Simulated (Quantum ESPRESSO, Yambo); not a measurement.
Related calculations, starting from LiBr (Fm-3m).

Symmetry: Fm-3m, No. 225, cubic system. The conventional cell has a = 5.501 Å, b = 5.501 Å, c = 5.501 Å, α = 90.00°, β = 90.00°, γ = 90.00°. Nearest to Li lie 6 Br at 2.75 Å. Nearest to Br lie 6 Li at 2.75 Å. Farther neighbours and most contacts between anions are not listed.

```cif
data_structure
_symmetry_space_group_name_H-M 'P 1'
_symmetry_Int_Tables_number 1
_cell_length_a 3.8900
_cell_length_b 3.8900
_cell_length_c 3.8900
_cell_angle_alpha 60.000
_cell_angle_beta 60.000
_cell_angle_gamma 60.000
_cell_volume 41.62
loop_
_atom_site_label
_atom_site_type_symbol
_atom_site_fract_x
_atom_site_fract_y
_atom_site_fract_z
_atom_site_occupancy
Li1 Li 0.00000 0.00000 0.00000 1
Br2 Br 0.50000 0.50000 0.50000 1
```

The cell and positions come from the Crystallography Open Database and are kept as given unless a step says otherwise.

Binding of the lowest exciton below the direct gap on several meshes. The term is the screened Coulomb energy of one cell of the mesh. Program: Yambo 5.3.0.

```
     run  mesh cell's Coulomb term (eV)  binding (eV)
12×12×12                         0.3149         0.453
10×10×10                         0.3778         0.468
   8×8×8                          0.472         0.514
   4×4×4                         0.8946         0.853
```

Q: Fit the values against the mesh cell's Coulomb term by a straight line and predict the withheld run, 6×6×6 (mesh cell's Coulomb term = 0.6263). How good is the prediction?

Least squares: the means are x = 0.5148 and y = 0.572 eV; Σ(x − x̄)(y − ȳ) = 0.1474 and Σ(x − x̄)² = 0.2048, so the slope is 0.7196.

binding: 0.202 +0.7196 x eV, with an r.m.s. residual of 0.019 eV. It predicts 0.652 eV; the run gave 0.625 eV, a miss of −0.027 eV, 7 % of the range of the series. The prediction is good.

With all rows in place the slope between neighbours lies between +0.2372 and +0.8527, so the series is no line and its intercept is not to be trusted; the two rows nearest to it give 0.378 eV.

The binding follows the mesh's own term while the mesh is too coarse to resolve the exciton, and levels off only beyond that, so no converged binding can be read from this line.

Limits: not at the basis limit; no spin-orbit coupling; coarse k mesh.

Measured cost of this study's runs, whether or not they are used above (PBE, LiBr, 2 atoms, cutoff 76 Ry), all on 8 MPI ranks of AMD EPYC 9B14 (Zen 4), shared host:

| program | run | k-mesh | bands | wall time |
| --- | --- | --- | --- | --- |
| Quantum ESPRESSO's pw.x | SCF | 6×6×6 | – | 2.5 s |
| Quantum ESPRESSO's pw.x | states at fixed density | 6×6×6 | 19 | 1.4 s |
| Quantum ESPRESSO's pw.x | states at fixed density | 8×8×8 | 19 | 2 s |
| Quantum ESPRESSO's pw.x | states at fixed density | 10×10×10 | 19 | 2.6 s |
| Quantum ESPRESSO's pw.x | states at fixed density | 12×12×12 | 19 | 3.2 s |

Each time is that of one step. Some steps read the files of earlier runs, which need not all be listed here.

[Paths, hosts, dates, memory and timing lines, banners, echoed tables and standing remarks are left out of the program output.]

[Logs are printed without paths, hosts, clocks, repeated set-up lines and the standing remarks that a program may print on its own settings, such as how far it seeks lower states.]

[Runs of the session that timed out or met a known fault of the program may be left out.]

[Hosts, paths, dates, database ids (printed as entryN), source tags and the programs' standing remarks are cut or masked in the printed files.]

[This study's Quantum ESPRESSO runs used version 7.5.]
